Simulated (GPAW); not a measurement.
# Near-edge structure at the F K edge of KF (Carobbiite, Fm-3m)

What does one-electron theory with a core hole give for the F K edge of KF (Carobbiite, Fm-3m)?

Program: GPAW 26.7.0. Level of theory: X-ray absorption from dipole matrix elements to empty bands, plane-wave PAW PBE. Results are calculated unless marked as measured.

This is a report of a sequence of runs, with most program output left out.

## 1. Set-up

Symmetry: Fm-3m, No. 225, cubic system. The conventional cell has a = 5.344 Å, b = 5.344 Å, c = 5.344 Å, α = 90.00°, β = 90.00°, γ = 90.00°. Nearest to K lie 6 F at 2.67 Å. Nearest to F lie 6 K at 2.67 Å. Farther neighbours and most contacts between anions are not listed.

Structure file:

```cif
data_structure
_symmetry_space_group_name_H-M 'P 1'
_symmetry_Int_Tables_number 1
_cell_length_a 3.7786
_cell_length_b 3.7786
_cell_length_c 3.7786
_cell_angle_alpha 60.000
_cell_angle_beta 60.000
_cell_angle_gamma 60.000
_cell_volume 38.15
loop_
_atom_site_label
_atom_site_type_symbol
_atom_site_fract_x
_atom_site_fract_y
_atom_site_fract_z
_atom_site_occupancy
K1 K 0.00000 0.00000 0.00000 1
F2 F 0.50000 0.50000 0.50000 1
```

## 2. The field without a hole

A plain self-consistent run shows whether there is a gap, which decides the set-up of the core-hole run.

scf.py

```python
import numpy as np
from ase import Atoms
from ase.parallel import parprint, paropen
from gpaw import GPAW, PW, FermiDirac, Mixer, MixerDif, setup_paths
from gpaw.test import gen
setup_paths.insert(0, '.')
gen('F', name='nch1s', xcname='PBE', corehole=(1, 0, 0), write_xml=True)
from gpaw.mpi import world
world.barrier()

atoms = Atoms('KF',
    cell=[[0, 2.67185, 2.67185],
     [2.67185, 0, 2.67185],
     [2.67185, 2.67185, 0]],
    scaled_positions=[[0, 0, 0],
     [0.5, 0.5, 0.5]],
    pbc=True)
atoms.calc = calc = GPAW(legacy_gpaw=True, mode=PW(500), xc='PBE', setups={1: 'nch1s'},
    kpts={'size': (8, 8, 8), 'gamma': True}, occupations=FermiDirac(0.05),
    charge=0, mixer=Mixer(0.1, 5, 50), maxiter=150,
    convergence={'density': 0.0001}, txt='scf.txt')
energy = atoms.get_potential_energy() + calc.get_reference_energy()
ef = calc.get_fermi_level()
out = dict(energy=energy, fermi=ef, forces=atoms.get_forces().tolist())
parprint(f'all-electron energy {energy:.4f} eV, Fermi level {ef:.4f} eV')
ev = np.array([[calc.get_eigenvalues(k, s) for k in range(len(calc.get_ibz_k_points()))] for s in range(calc.get_number_of_spins())])
out['homo'], out['lumo'], out['counts'] = ev[ev < ef].max(), ev[ev > ef].min(), sorted(set((ev < ef).sum((0, 2)).tolist()))
out['filled'] = (ev[:, 0] < ef).sum(1).tolist()
import json
with paropen('out.json', 'w') as f:
    json.dump(out, f)
```

On the command line:

```bash
> OMP_NUM_THREADS=1 mpirun -n 4 gpaw python scf.py
```

The job ended after 4.3 s (4 MPI ranks of Arm Neoverse V2, shared host; peak memory 0.16 GiB).

The mesh shows a gap of 6.18 eV, so the hole is first treated in a charged cell, without the excited electron.

## 3. Spectrum without a core hole, F atom 2

This cheap baseline ignores the attraction of the hole: it shows the absorber's empty states as they are in the ground state. The data set with a hole of occupation 0 only carries the core orbital.

The absorber has 6 K at 2.67 Å (octahedral, site symmetry m-3m).

xas.py

```python
import numpy as np
from ase import Atoms
from ase.parallel import parprint, paropen
from gpaw import GPAW, PW, FermiDirac, Mixer, MixerDif, setup_paths
from gpaw.test import gen
setup_paths.insert(0, '.')
gen('F', name='nch1s', xcname='PBE', corehole=(1, 0, 0), write_xml=True)
from gpaw.mpi import world
world.barrier()

atoms = Atoms('KF',
    cell=[[0, 2.67185, 2.67185],
     [2.67185, 0, 2.67185],
     [2.67185, 2.67185, 0]],
    scaled_positions=[[0, 0, 0],
     [0.5, 0.5, 0.5]],
    pbc=True)
atoms.calc = calc = GPAW(legacy_gpaw=True, mode=PW(500), xc='PBE', setups={1: 'nch1s'},
    kpts={'size': (8, 8, 8), 'gamma': True}, occupations=FermiDirac(0.02),
    charge=0, mixer=Mixer(0.1, 5, 50), maxiter=150,
    convergence={'density': 0.0001}, txt='scf.txt')
energy = atoms.get_potential_energy() + calc.get_reference_energy()
ef = calc.get_fermi_level()
out = dict(energy=energy, fermi=ef, forces=atoms.get_forces().tolist())
parprint(f'all-electron energy {energy:.4f} eV, Fermi level {ef:.4f} eV')
ev = np.array([[calc.get_eigenvalues(k, s) for k in range(len(calc.get_ibz_k_points()))] for s in range(calc.get_number_of_spins())])
out['homo'], out['lumo'], out['counts'] = ev[ev < ef].max(), ev[ev > ef].min(), sorted(set((ev < ef).sum((0, 2)).tolist()))
out['filled'] = (ev[:, 0] < ef).sum(1).tolist()

from ase.units import Ha
from gpaw.xas import dipole_matrix_elements
nb = int(calc.get_number_of_electrons() / 2) + 26
top = nb
nscf = calc.fixed_density(kpts={'size': (7, 7, 7), 'gamma': True},
    convergence={'eigenstates': 1.0}, txt='nscf.txt')
nscf.diagonalize_full_hamiltonian(nbands=nb)
cell = atoms.cell.array
ops = [cell.T @ U.T @ np.linalg.inv(cell.T) for U in nscf.wfs.kd.symmetry.op_scc]
filled = [8]  # bands filled in the ground state, by spin
E = np.arange(-25, 34, 0.1)
fwhm = np.interp(E, [4, 25], [0.9, 3.5])
Y, X, zero, highest = 0, 0, 1e9, 1e9
for spin in range(nscf.get_number_of_spins()):
    wfs = nscf.wfs
    A = dipole_matrix_elements(wfs.setups[1])
    eps = np.zeros((wfs.kd.nibzkpts, nb))
    d = np.zeros((3, A.shape[1], wfs.kd.nibzkpts, nb), complex)
    for kpt in wfs.kpt_u:
        if kpt.s == spin and 1 in kpt.P_ani:
            eps[kpt.k] = kpt.eps_n * Ha
            d[:, :, kpt.k] = (kpt.weight * wfs.nspins / 2) ** 0.5 * np.inner(A, kpt.P_ani[1])
    world.sum(eps)
    world.sum(d)
    T = np.einsum('amkn,bmkn->abkn', d, d.conj()).real
    T = sum(np.einsum('ai,ijkn,bj->abkn', R, T, R) for R in ops) / len(ops)
    empty = np.ones_like(eps, bool) & (np.arange(nb) >= filled[spin])
    zero, highest = min(zero, eps[empty].min()), min(highest, eps[:, top - 1].min())
    lines = [(eps, T, empty)] if spin == 0 else lines + [(eps, T, empty)]
for eps, T, empty in lines:
    f = np.einsum('aakn->akn', T).reshape(3, -1)
    x = eps.ravel() - zero
    w = np.interp(x, E, fwhm) / 2.35482
    g = np.exp(-0.5 * ((E[:, None] - x) / w) ** 2) / (w * (2 * np.pi) ** 0.5)
    Y = Y + (f * empty.ravel()) @ g.T
    X = X + (f * ~empty.ravel()) @ g.T
out.update(E=E.round(2).tolist(), xas=Y.tolist(), xes=X.tolist(), zero=zero, valid=highest - zero, nk=len(eps), nb=nb)
for i in range(0, len(E), 10):
    parprint(f'{E[i]:7.2f}', *(f'{v:10.3e}' for v in Y[:, i]))
import json
with paropen('out.json', 'w') as f:
    json.dump(out, f)
```

On the command line:

```bash
> OMP_NUM_THREADS=1 mpirun -n 4 gpaw python xas.py
```

Run time: 15 s. Hardware: 4 MPI ranks; peak memory 0.28 GiB; 58 s of CPU time.

The F K spectrum, F atom 2, no core hole (energy from the lowest empty level; intensity scaled to a mean of 1 over the first 20 eV):

| E (eV) | intensity |
| --- | --- |
| -2.0 | 0.00 |
| -1.5 | 0.00 |
| -1.0 | 0.00 |
| -0.5 | 0.00 |
| 0.0 | 0.01 |
| 0.5 | 0.05 |
| 1.0 | 0.11 |
| 1.5 | 0.28 |
| 2.0 | 0.49 |
| 2.5 | 1.34 |
| 3.0 | 2.25 |
| 3.5 | 1.86 |
| 4.0 | 1.18 |
| 4.5 | 0.64 |
| 5.0 | 1.01 |
| 5.5 | 1.68 |
| 6.0 | 1.71 |
| 6.5 | 1.69 |
| 7.0 | 1.78 |
| 7.5 | 1.51 |
| 8.0 | 1.10 |
| 8.5 | 0.91 |
| 9.0 | 0.84 |
| 9.5 | 0.74 |
| 10.0 | 0.68 |
| 10.5 | 0.73 |
| 11.0 | 0.83 |
| 11.5 | 0.88 |
| 12.0 | 0.83 |
| 12.5 | 0.69 |
| 13.0 | 0.53 |
| 13.5 | 0.41 |
| 14.0 | 0.39 |
| 14.5 | 0.44 |
| 15.0 | 0.52 |
| 15.5 | 0.60 |
| 16.0 | 0.69 |
| 16.5 | 0.81 |
| 17.0 | 0.98 |
| 17.5 | 1.23 |
| 18.0 | 1.49 |
| 18.5 | 1.70 |
| 19.0 | 1.79 |
| 19.5 | 1.75 |
| 20.0 | 1.59 |
| 20.5 | 1.38 |
| 21.0 | 1.15 |
| 21.5 | 0.93 |
| 22.0 | 0.76 |
| 22.5 | 0.64 |
| 23.0 | 0.58 |
| 23.5 | 0.57 |
| 24.0 | 0.59 |
| 24.5 | 0.64 |
| 25.0 | 0.70 |
| 25.5 | 0.77 |
| 26.0 | 0.83 |
| 26.5 | 0.89 |
| 27.0 | 0.93 |
| 27.5 | 0.95 |
| 28.0 | 0.95 |
| 28.5 | 0.91 |
| 29.0 | 0.86 |
| 29.5 | 0.80 |
| 30.0 | 0.74 |
| 30.5 | 0.68 |
| 31.0 | 0.64 |
| 31.5 | 0.60 |
| 32.0 | 0.57 |

Main maxima below 24 eV (height): 3.1 eV (2.27), 5.7 eV (1.76), 6.9 eV (1.78), 11.5 eV (0.88) and 19.1 eV (1.80). A K edge sees empty p states on the absorber.

The same matrix elements for filled bands give the F K emission of F atom 2 (ground-state approximation; energy from the lowest empty level, largest value 1):

| E (eV) | emission |
| --- | --- |
| -24.00 | 0.00 |
| -23.25 | 0.00 |
| -22.50 | 0.00 |
| -21.75 | 0.00 |
| -21.00 | 0.00 |
| -20.25 | 0.00 |
| -19.50 | 0.00 |
| -18.75 | 0.00 |
| -18.00 | 0.00 |
| -17.25 | 0.00 |
| -16.50 | 0.00 |
| -15.75 | 0.00 |
| -15.00 | 0.00 |
| -14.25 | 0.00 |
| -13.50 | 0.00 |
| -12.75 | 0.00 |
| -12.00 | 0.00 |
| -11.25 | 0.00 |
| -10.50 | 0.00 |
| -9.75 | 0.00 |
| -9.00 | 0.00 |
| -8.25 | 0.00 |
| -7.50 | 0.06 |
| -6.75 | 0.77 |
| -6.00 | 0.56 |
| -5.25 | 0.02 |
| -4.50 | 0.00 |
| -3.75 | 0.00 |
| -3.00 | 0.00 |
| -2.25 | 0.00 |
| -1.50 | 0.00 |
| -0.75 | 0.00 |
| 0.00 | 0.00 |
| 0.75 | 0.00 |
| 1.50 | 0.00 |
| 2.25 | 0.00 |
| 3.00 | 0.00 |

Emission maxima: -6.4 eV (1.00).

## 4. Supercell without a hole, the energy reference

The photon energy needs a difference of total energies, so the cell and mesh of the coming hole run are first run without a hole.

Changes to scf.py since step 2:

```diff
@@ -10,11 +10,21 @@
 
-atoms = Atoms('KF',
-    cell=[[0, 2.67185, 2.67185],
-     [2.67185, 0, 2.67185],
-     [2.67185, 2.67185, 0]],
+atoms = Atoms('K6F6',
+    cell=[[2.67185, 5.3437, 2.67185],
+     [2.67185, -5.3437, 2.67185],
+     [2.67185, -2.67185, -5.3437]],
     scaled_positions=[[0, 0, 0],
-     [0.5, 0.5, 0.5]],
+     [0.66666667, 0, 0.33333333],
+     [0.5, 0.5, 0],
+     [0.33333333, 0, 0.66666667],
+     [0.16666667, 0.5, 0.33333333],
+     [0.83333333, 0.5, 0.66666667],
+     [0.75, 0.25, 0],
+     [0.41666667, 0.25, 0.33333333],
+     [0.25, 0.75, 0],
+     [0.08333333, 0.25, 0.66666667],
+     [0.91666667, 0.75, 0.33333333],
+     [0.58333333, 0.75, 0.66666667]],
     pbc=True)
-atoms.calc = calc = GPAW(legacy_gpaw=True, mode=PW(500), xc='PBE', setups={1: 'nch1s'},
-    kpts={'size': (8, 8, 8), 'gamma': True}, occupations=FermiDirac(0.05),
+atoms.calc = calc = GPAW(legacy_gpaw=True, mode=PW(500), xc='PBE', setups={6: 'nch1s'},
+    kpts={'size': (4, 3, 4), 'gamma': True}, occupations=FermiDirac(0.02),
     charge=0, mixer=Mixer(0.1, 5, 50), maxiter=150,
```

On the command line:

```bash
> OMP_NUM_THREADS=1 mpirun -n 4 gpaw python scf.py
```

The job ended after 52 s (4 MPI ranks; peak memory 0.29 GiB).

Reference energy: -114627.906 eV with the cores included.

## 5. Spectrum with FCH, F atom 2

The holes are 6.5 Å apart. In GPAW the data set carries the hole's charge, so charge=0 means a charged cell and charge=-1 a neutral one. The excited electron is left out and a uniform background balances the charge. After the field has converged, empty bands are computed with the density fixed and the dipole matrix elements are summed.

Changes to xas.py since step 3:

```diff
@@ -6,3 +6,3 @@
 setup_paths.insert(0, '.')
-gen('F', name='nch1s', xcname='PBE', corehole=(1, 0, 0), write_xml=True)
+gen('F', name='fch1s', xcname='PBE', corehole=(1, 0, 1), write_xml=True)
 from gpaw.mpi import world
@@ -10,11 +10,21 @@
 
-atoms = Atoms('KF',
-    cell=[[0, 2.67185, 2.67185],
-     [2.67185, 0, 2.67185],
-     [2.67185, 2.67185, 0]],
+atoms = Atoms('K6F6',
+    cell=[[2.67185, 5.3437, 2.67185],
+     [2.67185, -5.3437, 2.67185],
+     [2.67185, -2.67185, -5.3437]],
     scaled_positions=[[0, 0, 0],
-     [0.5, 0.5, 0.5]],
+     [0.66666667, 0, 0.33333333],
+     [0.5, 0.5, 0],
+     [0.33333333, 0, 0.66666667],
+     [0.16666667, 0.5, 0.33333333],
+     [0.83333333, 0.5, 0.66666667],
+     [0.75, 0.25, 0],
+     [0.41666667, 0.25, 0.33333333],
+     [0.25, 0.75, 0],
+     [0.08333333, 0.25, 0.66666667],
+     [0.91666667, 0.75, 0.33333333],
+     [0.58333333, 0.75, 0.66666667]],
     pbc=True)
-atoms.calc = calc = GPAW(legacy_gpaw=True, mode=PW(500), xc='PBE', setups={1: 'nch1s'},
-    kpts={'size': (8, 8, 8), 'gamma': True}, occupations=FermiDirac(0.02),
+atoms.calc = calc = GPAW(legacy_gpaw=True, mode=PW(500), xc='PBE', setups={6: 'fch1s'},
+    kpts={'size': (4, 3, 4), 'gamma': True}, occupations=FermiDirac(0.02),
     charge=0, mixer=Mixer(0.1, 5, 50), maxiter=150,
@@ -31,11 +41,10 @@
 from gpaw.xas import dipole_matrix_elements
-nb = int(calc.get_number_of_electrons() / 2) + 26
-top = nb
-nscf = calc.fixed_density(kpts={'size': (7, 7, 7), 'gamma': True},
-    convergence={'eigenstates': 1.0}, txt='nscf.txt')
-nscf.diagonalize_full_hamiltonian(nbands=nb)
+nb = int(calc.get_number_of_electrons() / 2) + 139
+top, nb = nb, nb + 8 + nb // 12
+nscf = calc.fixed_density(kpts={'size': (4, 4, 4), 'gamma': True}, nbands=nb,
+    convergence={'bands': top, 'eigenstates': 1e-5}, maxiter=60, txt='nscf.txt')
 cell = atoms.cell.array
 ops = [cell.T @ U.T @ np.linalg.inv(cell.T) for U in nscf.wfs.kd.symmetry.op_scc]
-filled = [8]  # bands filled in the ground state, by spin
-E = np.arange(-25, 34, 0.1)
+filled = [48]  # bands filled in the ground state, by spin
+E = np.arange(-6, 34, 0.1)
 fwhm = np.interp(E, [4, 25], [0.9, 3.5])
@@ -44,3 +53,3 @@
     wfs = nscf.wfs
-    A = dipole_matrix_elements(wfs.setups[1])
+    A = dipole_matrix_elements(wfs.setups[6])
     eps = np.zeros((wfs.kd.nibzkpts, nb))
@@ -48,5 +57,5 @@
     for kpt in wfs.kpt_u:
-        if kpt.s == spin and 1 in kpt.P_ani:
+        if kpt.s == spin and 6 in kpt.P_ani:
             eps[kpt.k] = kpt.eps_n * Ha
-            d[:, :, kpt.k] = (kpt.weight * wfs.nspins / 2) ** 0.5 * np.inner(A, kpt.P_ani[1])
+            d[:, :, kpt.k] = (kpt.weight * wfs.nspins / 2) ** 0.5 * np.inner(A, kpt.P_ani[6])
     world.sum(eps)
```

On the command line:

```bash
> OMP_NUM_THREADS=1 mpirun -n 4 gpaw python xas.py
```

Wall time 3.7 min (4 MPI ranks); peak memory 0.51 GiB.

The F K spectrum, F atom 2, full core hole (charged cell) (energy from the lowest empty level; intensity scaled to a mean of 1 over the first 20 eV):

| E (eV) | intensity |
| --- | --- |
| -2.0 | 0.00 |
| -1.0 | 0.00 |
| 0.0 | 0.01 |
| 1.0 | 0.08 |
| 2.0 | 1.04 |
| 3.0 | 2.80 |
| 4.0 | 0.66 |
| 5.0 | 0.94 |
| 6.0 | 1.50 |
| 7.0 | 1.19 |
| 8.0 | 0.64 |
| 9.0 | 0.54 |
| 10.0 | 0.57 |
| 11.0 | 0.71 |
| 12.0 | 0.72 |
| 13.0 | 0.48 |
| 14.0 | 0.43 |
| 15.0 | 0.73 |
| 16.0 | 1.13 |
| 17.0 | 1.61 |
| 18.0 | 1.94 |
| 19.0 | 1.69 |
| 20.0 | 1.09 |
| 21.0 | 0.67 |
| 22.0 | 0.53 |
| 23.0 | 0.54 |
| 24.0 | 0.66 |
| 25.0 | 0.82 |
| 26.0 | 0.94 |
| 27.0 | 0.96 |
| 28.0 | 0.90 |
| 29.0 | 0.79 |
| 30.0 | 0.68 |

Main maxima below 24 eV (height): 2.8 eV (3.18), 5.7 eV (1.61), 11.5 eV (0.76) and 18.1 eV (1.95). 

The hole costs E(hole) − E(ground) = 688.74 eV, and the lowest empty level of the hole cell on the spectrum's mesh lies at 5.68 eV, which puts the zero at 694.43 eV. One term is added: -9.97 eV, since the hole is spin-paired here and a spin-polarised one costs that much less in the free atom (computed apart). The photon energy is then 684.46 eV. The functional and the charged cell's background leave an error of a few eV in such absolute values.

## 6. Excitation energy, F atom 2

With the excited electron kept in the cell the system stays neutral, and the energy difference is an excitation energy by itself. In a small cell that electron takes up a good share of the lowest empty band, or all of one, which shifts the value from the true onset. Here the hole and the electron are spin-polarised, as in the real final state.

Changed against the first core-hole run: core hole from spin-paired to spin-polarised, with the smearing that suits a partly filled band.

Changes to scf.py since step 4:

```diff
@@ -6,3 +6,3 @@
 setup_paths.insert(0, '.')
-gen('F', name='nch1s', xcname='PBE', corehole=(1, 0, 0), write_xml=True)
+gen('F', name='fch1s', xcname='PBE', corehole=(1, 0, 1), write_xml=True)
 from gpaw.mpi import world
@@ -26,6 +26,7 @@
      [0.58333333, 0.75, 0.66666667]],
+    magmoms=[0.0, 0.0, 0.0, 0.0, 0.0, 0.0, 1.0, 0.0, 0.0, 0.0, 0.0, 0.0],
     pbc=True)
-atoms.calc = calc = GPAW(legacy_gpaw=True, mode=PW(500), xc='PBE', setups={6: 'nch1s'},
-    kpts={'size': (4, 3, 4), 'gamma': True}, occupations=FermiDirac(0.02),
-    charge=0, mixer=Mixer(0.1, 5, 50), maxiter=150,
+atoms.calc = calc = GPAW(legacy_gpaw=True, mode=PW(500), xc='PBE', setups={6: 'fch1s'},
+    kpts={'size': (4, 3, 4), 'gamma': True}, occupations=FermiDirac(0.04),
+    charge=-1, mixer=MixerDif(0.1, 5, 50), maxiter=150,
     convergence={'density': 0.0001}, txt='scf.txt')
@@ -33,3 +34,3 @@
 ef = calc.get_fermi_level()
-out = dict(energy=energy, fermi=ef, forces=atoms.get_forces().tolist())
+out = dict(energy=energy, fermi=ef, forces=atoms.get_forces().tolist(), magmoms=atoms.get_magnetic_moments().tolist())
 parprint(f'all-electron energy {energy:.4f} eV, Fermi level {ef:.4f} eV')
```

On the command line:

```bash
> OMP_NUM_THREADS=1 mpirun -n 4 gpaw python scf.py
```

Elapsed: 88 s, on 4 MPI ranks; peak memory 0.38 GiB; 5.9 min of CPU time.

The total-energy difference is 685.00 eV.

## 7. Reference energy of the supercell

The cell and mesh change for the next run, so it gets a reference energy of its own.

scf.py

```python
import numpy as np
from ase import Atoms
from ase.parallel import parprint, paropen
from gpaw import GPAW, PW, FermiDirac, Mixer, MixerDif, setup_paths
from gpaw.test import gen
setup_paths.insert(0, '.')
gen('F', name='nch1s', xcname='PBE', corehole=(1, 0, 0), write_xml=True)
from gpaw.mpi import world
world.barrier()

atoms = Atoms('K3F3',
    cell=[[0, -2.67185, -2.67185],
     [0, -2.67185, 2.67185],
     [-8.01555, 0, 2.67185]],
    scaled_positions=[[0, 0, 0],
     [0.66666667, 0.33333333, 0.33333333],
     [0.33333333, 0.66666667, 0.66666667],
     [0.83333333, 0.16666667, 0.66666667],
     [0.5, 0.5, 0],
     [0.16666667, 0.83333333, 0.33333333]],
    pbc=True)
atoms.calc = calc = GPAW(legacy_gpaw=True, mode=PW(500), xc='PBE', setups={3: 'nch1s'},
    kpts={'size': (5, 5, 5), 'gamma': True}, occupations=FermiDirac(0.02),
    charge=0, mixer=Mixer(0.1, 5, 50), maxiter=150,
    convergence={'density': 0.0001}, txt='scf.txt')
energy = atoms.get_potential_energy() + calc.get_reference_energy()
ef = calc.get_fermi_level()
out = dict(energy=energy, fermi=ef, forces=atoms.get_forces().tolist())
parprint(f'all-electron energy {energy:.4f} eV, Fermi level {ef:.4f} eV')
ev = np.array([[calc.get_eigenvalues(k, s) for k in range(len(calc.get_ibz_k_points()))] for s in range(calc.get_number_of_spins())])
out['homo'], out['lumo'], out['counts'] = ev[ev < ef].max(), ev[ev > ef].min(), sorted(set((ev < ef).sum((0, 2)).tolist()))
out['filled'] = (ev[:, 0] < ef).sum(1).tolist()
import json
with paropen('out.json', 'w') as f:
    json.dump(out, f)
```

Elapsed: 43 s, on 4 MPI ranks; peak memory 0.33 GiB; 2.9 min of CPU time.

(Continued in part 2 of 2.)

[Logs are printed without paths, hosts, clocks, repeated set-up lines and the standing remarks that a program may print on its own settings, such as how far it seeks lower states.]

[Hosts, paths, dates, database ids (printed as entryN), source tags and the programs' standing remarks are cut or masked in the printed files.]

[Lists of maxima count a maximum above −3 eV only where it reaches 4 % of the highest in the window and stands out from its surroundings by 2 % of it (1.5 % where it reaches 55 %); shoulders and weaker maxima are passed over, and of the rest the first, up to two pre-edge ones and the few strongest are named.]
